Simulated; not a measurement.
# Bilayer T-PbI2: surface electronic structure, part 2 of 3

How far below the vacuum do the levels of bilayer T-PbI2 lie, and where along the normal do they sit?

DFT, PBEsol, plane-wave PAW, default files, scalar-relativistic (the session's first sound run).

So far, ionisation potential, upper face (eV): step 2 (relaxation) 6.20.

### 3. Layer-resolved bands, DOS and potential (continued)

A(k,E), total over k along the path and E. Zero: valence-band maximum.

Values in eV⁻¹, 12 rows by 16 columns, each cell a mean:
```
0.3 0.3 0.4 0.5 0.5 1.1 1.6 1.4 0.8 1.0 1.3 1.7 1.8 1.6 0.9 0.3
3.6 3.6 2.8 2.0 0.9 0.3 0.3 0.3 0.5 1.8 2.8 3.1 3.1 3.2 3.4 3.6
1.7 1.8 2.6 3.4 4.3 3.9 3.5 3.6 4.2 3.3 2.5 2.3 2.2 2.2 1.9 1.8
0.1 0.1 0.1 0.2 0.4 1.5 1.9 1.8 1.0 0.5 0.3 0.2 0.2 0.2 0.1 0.1
0.1 0.1 0.1 0.1 0.2 0.2 0.2 0.2 0.2 0.1 0.1 0.1 0.1 0.1 0.1 0.1
1.2 1.4 1.7 1.8 1.9 1.8 1.3 1.5 1.9 1.4 1.1 0.8 0.6 0.9 1.4 1.2
3.5 3.3 3.3 4.0 4.8 6.7 8.3 7.8 5.6 4.5 4.4 4.6 4.6 4.3 3.6 3.5
2.3 3.0 3.8 3.8 4.0 2.6 1.4 1.8 3.4 4.2 3.8 3.7 3.8 3.5 2.8 2.3
4.0 3.3 2.4 1.4 0.4 0.2 0.1 0.1 0.2 0.9 1.7 1.9 1.9 2.2 3.2 3.9
0.2 0.2 0.1 0.1 0.1 0.1 0.1 0.1 0.1 0.1 0.1 0.2 0.3 0.2 0.2 0.2
0.0 0.0 0.0 0.0 0.0 0.1 0.1 0.1 0.0 0.0 0.0 0.0 0.0 0.0 0.0 0.0
0.0 0.0 0.0 0.0 0.1 0.4 0.6 0.5 0.2 0.0 0.0 0.0 0.0 0.0 0.0 0.0
```
Columns: k along the path (Å⁻¹) from 0 to 2.18; rows upwards: E (eV) from -6.58 to 5.83.

A(k,E), top over k along the path and E. Zero: valence-band maximum.

Ten even steps from '0' (0.01 eV⁻¹) to '9' (2.96 eV⁻¹), each cell a mean:
```
000000000123332111112222211000
000000000000000000001111110000
543332100000000000122222222345
445555443200000135555444455544
222234555677777653222222233222
000000012331112332211111100000
000000000012221000000000000000
000000000000000000000000000000
000000000000000000000000000000
000000000000000000000000000000
112222333321112332211100112211
433332233469996545544444432334
333334565687678765444444444433
112333345421111344444444432111
554444431000000012222222233455
443321000000000000112222222344
000000000000000000000111111000
000000000000000000000000000000
000000000000000000000000000000
000000000000000000000000000000
000000000000000000000000000000
000000000001110000000000000000
```
Columns: k along the path (Å⁻¹) from 0 to 2.18; rows upwards: E (eV) from -6.58 to 5.83.

A(k,E), middle over k along the path and E. Zero: valence-band maximum.

Ten even steps from '_' (0.01 eV⁻¹) to '@' (3.21 eV⁻¹), each cell a mean:
```
__________________________________..::::............::..____
________________________________________....::::::..________
====----::..________________________......::::::::..::--====
::--------------::..____________::------------------------::
..........::----------------------::::::::::::::::::::......
________________::--::......::--::..............____________
____________________..::::::..______________________________
____________________________________________________________
____________________________________________________________
____________________________________________________________
::::::------------==--::::::--==----::::::........::::--::::
++++++======--==++**##%%%%%%##**********++++****++++====++++
----::::--==++****##%%@@@@@@@@%%**==----================----
....::--========++++==------====++****++++======----::......
++++++==========--::__________..--------------====++++++++++
**++++====--::____________________..::::--::::::::::--++++**
__________________________________________..::::::......____
____________________________________________________________
____________________________________________________________
____________________________________________________________
____________________________________________________________
____________________________________________________________
```
Columns: k along the path (Å⁻¹) from 0 to 2.18; rows upwards: E (eV) from -6.58 to 5.83.

Peaks of A(k,E) at the labelled points: for each region the eleven nearest the zero at most, each over 6 % of that point's highest, and the highest may be left out; weight and spread sum the levels within three half widths or 0.3 eV, so near peaks share levels. Peaks of the spectral function, the first 40 of 89 rows:

```
point  weight on  E (eV)  A (1/eV)  weight near the peak  rms spread of levels (eV)
    K      total   -2.99     7.086                     2                          0
    K      total   -2.59     9.646                     4                       0.12
    K      total   -2.35     4.675                     4                       0.12
    K      total   -1.41     6.688                     2                          0
    K      total   -0.79     7.042                     3                      0.123
    K      total   -0.53     4.283                     3                      0.123
    K      total   -0.05     3.499                     1                          0
    K      total    3.63     6.638                     2                          0
    K      total    4.23      8.58                     3                      0.044
    K      total    4.59     3.971                     2                      0.148
    K        top   -2.99      1.83                 0.502                          0
    K        top   -2.59     3.239                 1.306                      0.115
    K        top   -2.35     1.477                 1.306                      0.115
    K        top   -1.41     2.309                 0.696                          0
    K        top   -0.79     1.943                  0.86                      0.126
    K        top   -0.53     1.318                  0.86                      0.126
    K        top   -0.05      0.97                 0.274                          0
    K        top    3.63     2.549                 0.771                          0
    K        top    4.23     3.102                 1.072                      0.043
    K        top    4.59     1.244                 0.622                      0.148
    K     middle   -2.99     3.422                 0.995                          0
    K     middle   -2.61     3.266                 1.387                       0.13
    K     middle   -2.35     1.719                 1.387                       0.13
    K     middle   -1.41     2.068                 0.607                          0
    K     middle   -0.79     3.151                 1.279                      0.118
    K     middle   -0.53     1.647                 1.279                      0.118
    K     middle   -0.05     1.559                 0.451                          0
    K     middle    3.63     1.537                 0.456                          0
    K     middle    4.25     2.385                 0.854                      0.047
    K     middle    4.61     1.484                 0.393                          0
    Γ      total   -1.77     3.682                     1                          0
    Γ      total   -0.99     14.11                    10                      0.164
    Γ      total   -0.77     14.56                     8                       0.12
    Γ      total   -0.01     3.637                     1                          0
    Γ      total    2.23     4.254                     2                      0.083
    Γ      total    2.37     4.282                     2                      0.083
    Γ      total    3.23     8.343                     4                      0.081
    Γ      total    3.35      8.33                     4                      0.081
    Γ      total    5.71     5.201                     2                      0.051
    Γ        top   -1.77     0.747                  0.19                          0
```

The DOS has structure finer than the step of the table below, so its rows give means over 1 eV, whole bins alone (the curve runs from -17.9 to 7.24 eV). Peaks (eV: height): total -16.0: 84.6, -11.4: 16.5, -1.3: 12.2; I 5p -2.3: 7.00, -1.3: 11.1, -0.8: 10.5, -0.3: 8.02; I 5s -11.4: 15.5; Pb 6s -7.4: 6.77, -0.3: 1.25; Pb 6p -2.7: 1.96, 3.4: 6.84, 4.0: 5.97, 4.5: 2.57.

The DOS by E, zero at the valence-band maximum; means over each step; values in states/eV/cell:

```
E (eV)    total     I 5p     I 5s    Pb 6s    Pb 6p    Pb 5d
   -17        0        0        0        0        0        0
   -16     20.0   0.0320   0.0435   2.2e-4  0.00274     19.9
   -15   2.5e-4        0        0        0        0   2.5e-4
   -14        0        0        0        0        0        0
   -13   3.7e-4        0   3.1e-4   5.1e-5        0        0
   -12     3.80   0.0304     3.32    0.195    0.244  0.00970
   -11     4.20  0.00942     3.92   0.0324    0.203   0.0359
   -10        0        0        0        0        0        0
    -9        0        0        0        0        0        0
    -8    0.277   0.0426  0.00558    0.228   3.0e-5        0
    -7     3.72    0.556    0.265     2.89  0.00126   7.0e-4
    -6  0.00586   8.0e-4  0.00102  0.00403        0        0
    -5        0        0        0        0        0        0
    -4   0.0226   0.0150   2.3e-4   3.6e-5  0.00714        0
    -3     3.87     2.73   0.0437   0.0121     1.06  0.00255
    -2     6.92     5.42   0.0629   0.0331     1.36  0.00494
    -1     9.58     8.95   0.0284    0.143    0.377   0.0220
     0     3.60     3.07  0.00609    0.447   0.0457  0.00255
     1        0        0        0        0        0        0
     2    0.108  0.00649  0.00987   9.8e-5   0.0868        0
     3     3.90    0.735    0.160  0.00116     2.81   1.9e-4
     4     7.22     1.88    0.108   9.3e-4     4.70   2.5e-4
     5     1.32    0.261  0.00672   5.7e-4    0.444        0
     6     4.05   0.0240   6.4e-4   7.4e-4   0.0242        0
```

Sums over each group's atoms; a table of it gives point samples, which can step over narrow peaks. DOS of the group against E, zero at the valence-band maximum; 7 of 14 lines; values in states/eV:

```
E (eV)  layer 1: I 5p  other layers: I 5p  layer 3: I 5p  middle: I 5p  layer 2: Pb 6s  other layers: Pb 6s  layer 3: I 5s
   -16         0.0260              0.0260         0.0269        0.0269          3.7e-4               3.7e-4         0.0397
   -14              0                   0              0             0               0                    0              0
   -12        0.00839             0.00839         0.0123        0.0123           0.152                0.152          0.761
   -10              0                   0              0             0               0                    0              0
    -8         3.8e-6              3.8e-6         4.1e-6        4.1e-6          4.3e-5               4.3e-5              0
    -6              0                   0              0             0               0                    0              0
    -4              0                   0              0             0               0                    0              0
    -2           1.26                1.26           1.18          1.18          0.0111               0.0111         0.0178
     0          0.551               0.551          0.736         0.736           0.209                0.209        0.00112
     2         3.3e-4              3.3e-4         1.3e-4        1.3e-4          8.7e-6               8.7e-6         8.1e-4
     4          0.625               0.625          0.611         0.611          7.5e-4               7.5e-4         0.0212
     6        0.00709             0.00709        0.00839       0.00839          4.9e-4               4.9e-4         4.8e-4
```

Simulated valence spectra by photon energy, shown to 13 eV, since a deeper line would dwarf them at some energies; the 100 % can be that line's tail at the edge; this run's widths, added to any smearing of the DOS itself: Gaussian 0.6 eV, Lorentzian 0.2 eV plus 0.03 an eV of depth. Intensity against binding energy, zero at the valence-band maximum; values in % of the maximum within 13 eV:

| binding energy (eV) | 21.2 eV | 60 eV | 1486.7 eV | 2150 eV | 5414.7 eV |
| --- | --- | --- | --- | --- | --- |
| -1.0 | 2.54 | 4.70 | 3.11 | 3.14 | 2.87 |
| -0.5 | 7.89 | 9.51 | 8.85 | 8.93 | 8.31 |
| 0.0 | 38.8 | 36.7 | 41.9 | 42.2 | 39.6 |
| 0.5 | 78.2 | 74.4 | 81.4 | 81.7 | 75.0 |
| 1.0 | 99.5 | 98.8 | 99.7 | 99.7 | 90.2 |
| 1.5 | 86.5 | 86.9 | 85.5 | 85.7 | 78.4 |
| 2.0 | 69.8 | 67.4 | 69.6 | 70.3 | 65.7 |
| 2.5 | 56.9 | 54.1 | 57.5 | 58.4 | 55.2 |
| 3.0 | 35.2 | 34.7 | 36.1 | 36.7 | 35.0 |
| 3.5 | 13.1 | 15.7 | 14.2 | 14.4 | 13.8 |
| 4.0 | 3.62 | 8.04 | 4.78 | 4.88 | 4.60 |
| 4.5 | 1.79 | 6.92 | 3.11 | 3.18 | 3.01 |
| 5.0 | 1.25 | 6.98 | 2.80 | 2.89 | 2.79 |
| 5.5 | 1.08 | 7.48 | 3.03 | 3.15 | 3.18 |
| 6.0 | 1.37 | 8.65 | 4.36 | 4.59 | 5.03 |
| 6.5 | 3.55 | 12.6 | 11.0 | 11.8 | 14.2 |
| 7.0 | 8.73 | 20.1 | 25.3 | 27.3 | 34.3 |
| 7.5 | 8.04 | 19.7 | 22.9 | 24.8 | 31.1 |
| 8.0 | 2.46 | 14.2 | 8.72 | 9.31 | 10.9 |
| 8.5 | 0.828 | 14.0 | 5.11 | 5.34 | 5.54 |
| 9.0 | 0.470 | 15.8 | 5.05 | 5.23 | 5.17 |
| 9.5 | 0.329 | 18.6 | 6.08 | 6.28 | 6.22 |
| 10.0 | 0.253 | 23.3 | 8.67 | 8.97 | 9.16 |
| 10.5 | - | 33.7 | 17.0 | 17.6 | 19.1 |
| 11.0 | - | 65.9 | 49.3 | 51.4 | 58.5 |
| 11.5 | - | 96.5 | 82.4 | 86.0 | 99.3 |
| 12.0 | - | 77.0 | 53.1 | 55.4 | 62.7 |
| 12.5 | - | 68.1 | 25.9 | 26.8 | 27.6 |

Maxima picked by a test of local sharpness, so broad peaks and shoulders can be missing; peaks within 0.45 eV of a curve's cut are left out. Valence peaks, by row:

```
photon energy (eV)  binding energy (eV)  height (% of the maximum within 13 eV)  main shell  its share (%)
              21.2                7.235                                   9.885        I 5p          56.49
              21.2                1.085                                     100        I 5p          97.06
                60                15.94                                    4207       Pb 5d          99.98
                60                11.49                                   96.97        I 5s          52.05
                60                7.235                                   21.72       Pb 5d          41.82
                60                1.085                                     100        I 5p          87.56
              1487                15.94                                   754.2       Pb 5d          99.83
              1487                11.49                                   82.94        I 5s          87.33
              1487                7.235                                   28.01       Pb 6s          62.47
              1487                1.035                                     100        I 5p          94.93
              2150                15.94                                   766.2       Pb 5d          99.83
              2150                11.49                                   86.63        I 5s          87.37
              2150                7.235                                   30.34       Pb 6s           64.8
              2150                1.035                                     100        I 5p          94.47
              5415                15.94                                   585.6       Pb 5d          99.74
              5415                11.49                                     100        I 5s          90.08
              5415                7.235                                   38.23       Pb 6s           72.9
              5415                1.035                                   90.49        I 5p          92.88
```

From the valence-band maximum. Planar mean, electrostatic potential against z:

```
z (Å)  planar mean, electrostatic potential (eV)
    0                                       6.20
    1                                       6.20
    2                                       6.20
    3                                       6.20
    4                                       6.20
    5                                       6.19
    6                                       5.92
    7                                       1.67
    8                                    0.00388
    9                                      -3.08
   10                                      -3.60
   11                                     -0.313
   12                                       1.18
   13                                       4.90
   14                                      0.623
   15                                     -0.702
   16                                      -4.47
   17                                     -0.976
   18                                      0.769
   19                                       4.03
   20                                       6.10
   21                                       6.20
   22                                       6.20
   23                                       6.20
   24                                       6.20
   25                                       6.20
```

The broadened DOS, unweighted empty DOS by E, zero at the valence-band maximum; read off at these points:

E (eV), broadened DOS, unweighted empty DOS (states/eV/cell) and a bar:
```
    -0.96       0.00 
    -0.76       0.00 
    -0.56       0.00 
    -0.36       0.00 
    -0.16       0.00 
     0.04       0.00 
     0.24       0.00 
     0.44       0.00 
     0.64       0.00 
     0.84       0.00 
     1.14       0.00 
     1.34       0.00 
     1.54       0.00 
     1.74       0.02 
     1.94       0.08 
     2.14       0.19 #
     2.34       0.43 ##
     2.54       0.95 ###
     2.74       1.85 #######
     2.94       3.12 ###########
     3.14       4.84 #################
     3.34       6.75 ########################
     3.54       8.02 #############################
     3.74       8.31 ##############################
     3.94       7.88 ############################
     4.14       6.71 ########################
     4.34       4.97 ##################
     4.54       3.26 ############
     4.84       1.37 #####
     5.04       0.94 ###
     5.24       1.24 ####
     5.44       2.00 #######
     5.64       3.00 ###########
     5.84       4.00 ##############
     6.04       4.57 #################
     6.14       4.59 #################
     6.24       4.48 ################
     6.44       4.28 ###############
     6.64       4.36 ################
```

Recipe: projected DOS times atomic cross section and asymmetry factor (unpolarised light, 54.7° from the beam), occupied states only, Fermi edge at 300 K, a Lorentzian width of 0.2 eV growing by 0.03 eV per eV of binding energy, and a resolution of 0.6 eV. Each atom is damped by exp[−depth/(λ cos θ)], θ = 60° from the normal, λ from the universal curve. Curves are cut 10 eV under the photon energy, above any shell that the free atom's threshold puts out of reach, or at the lower edge of the window: 10.3 eV at 21.2 eV, 17.9 eV at 60 eV, 17.9 eV at 1486.7 eV, 17.9 eV at 2150 eV and 17.9 eV at 5414.7 eV. Matrix elements of the solid and inelastic losses aren't modelled, nor non-dipole terms, which matter above 3 keV.

How the area divides among the shells (%):

```csv
shell,21.2 eV,60 eV,1486.7 eV,2150 eV,5414.7 eV
I 5s,0.0,1.2,7.5,7.7,11.0
I 5p,91.4,3.2,16.1,15.8,16.8
Pb 6s,2.5,0.1,1.9,2.1,3.6
Pb 6p,6.1,0.3,0.9,1.0,1.6
Pb 5d,0.0,95.1,73.5,73.3,66.9
```

Regions along c: top from 15.2 to 22.0 Å, middle from 10.5 to 15.2 Å.

States with weight above 0.08 nearest the zero at K of the zone, within the window kept, -6.9 to 5.8 eV (levels that the program groups as degenerate share a row):

```csv
E (eV),"weight, total","weight, top","weight, middle"
-2.98,2.00,0.50,0.99
-2.64,1.00,0.24,0.52
-2.58,2.00,0.76,0.48
-2.33,1.00,0.31,0.39
-1.40,2.00,0.70,0.61
-0.78,2.00,0.54,0.91
-0.52,1.00,0.32,0.36
-0.04,1.00,0.27,0.45
3.63,2.00,0.77,0.46
4.22,2.00,0.75,0.49
```

States with weight above 0.08 nearest the zero at Γ of the zone, within the window kept, -6.9 to 5.8 eV (levels that the program groups as degenerate share a row):

```
E (eV)  weight, total  weight, top  weight, middle
 -1.76           1.00         0.19            0.62
 -1.16           2.00         0.26            1.48
 -1.00           1.00         0.42            0.15
 -0.99           2.00         0.65            0.70
 -0.82           2.00         0.86            0.28
 -0.74           1.00         0.43            0.13
 -0.71           2.00         0.49            1.02
  0.00           1.00         0.23            0.53
  2.22           1.00         0.33            0.35
  2.38           1.00         0.32            0.36
```

States with weight above 0.08 nearest the zero at M of the zone, within the window kept, -6.9 to 5.8 eV (levels that the program groups as degenerate share a row):

```
E (eV)  weight, total  weight, top  weight, middle
 -2.33           1.00         0.23            0.53
 -2.09           1.00         0.24            0.52
 -1.88           1.00         0.34            0.32
 -1.81           1.00         0.37            0.25
 -1.36           1.00         0.32            0.35
 -1.07           1.00         0.38            0.23
 -1.03           1.00         0.33            0.34
 -0.73           1.00         0.25            0.50
 -0.66           1.00         0.28            0.45
 -0.41           1.00         0.28            0.43
```

The largest force component on a free atom is 0.062 eV/Å. The relaxation held a dispersion term that this run leaves out, so the two needn't agree; the term doesn't enter the levels.

Run time: 24 s on 4 threads of Arm Neoverse V1, shared host (SCF, states at listed k-points, fields at the nuclei and DOS, PBEsol, PbI2, 6 atoms, k-mesh 6×6×1, cutoff 420 eV).

(Part 2 of 3 ends here.)

[Logs are printed without paths, hosts, clocks, repeated set-up lines and the standing remarks that a program may print on its own settings, such as how far it seeks lower states.]

[Hosts, paths, dates, database ids (printed as entryN), source tags and the programs' standing remarks are cut or masked in the printed files.]

[Maps of the electrostatic potential energy from the program leave out the sawtooth potential of an applied field or a dipole correction, so their vacuum need not be flat; work functions include it.]
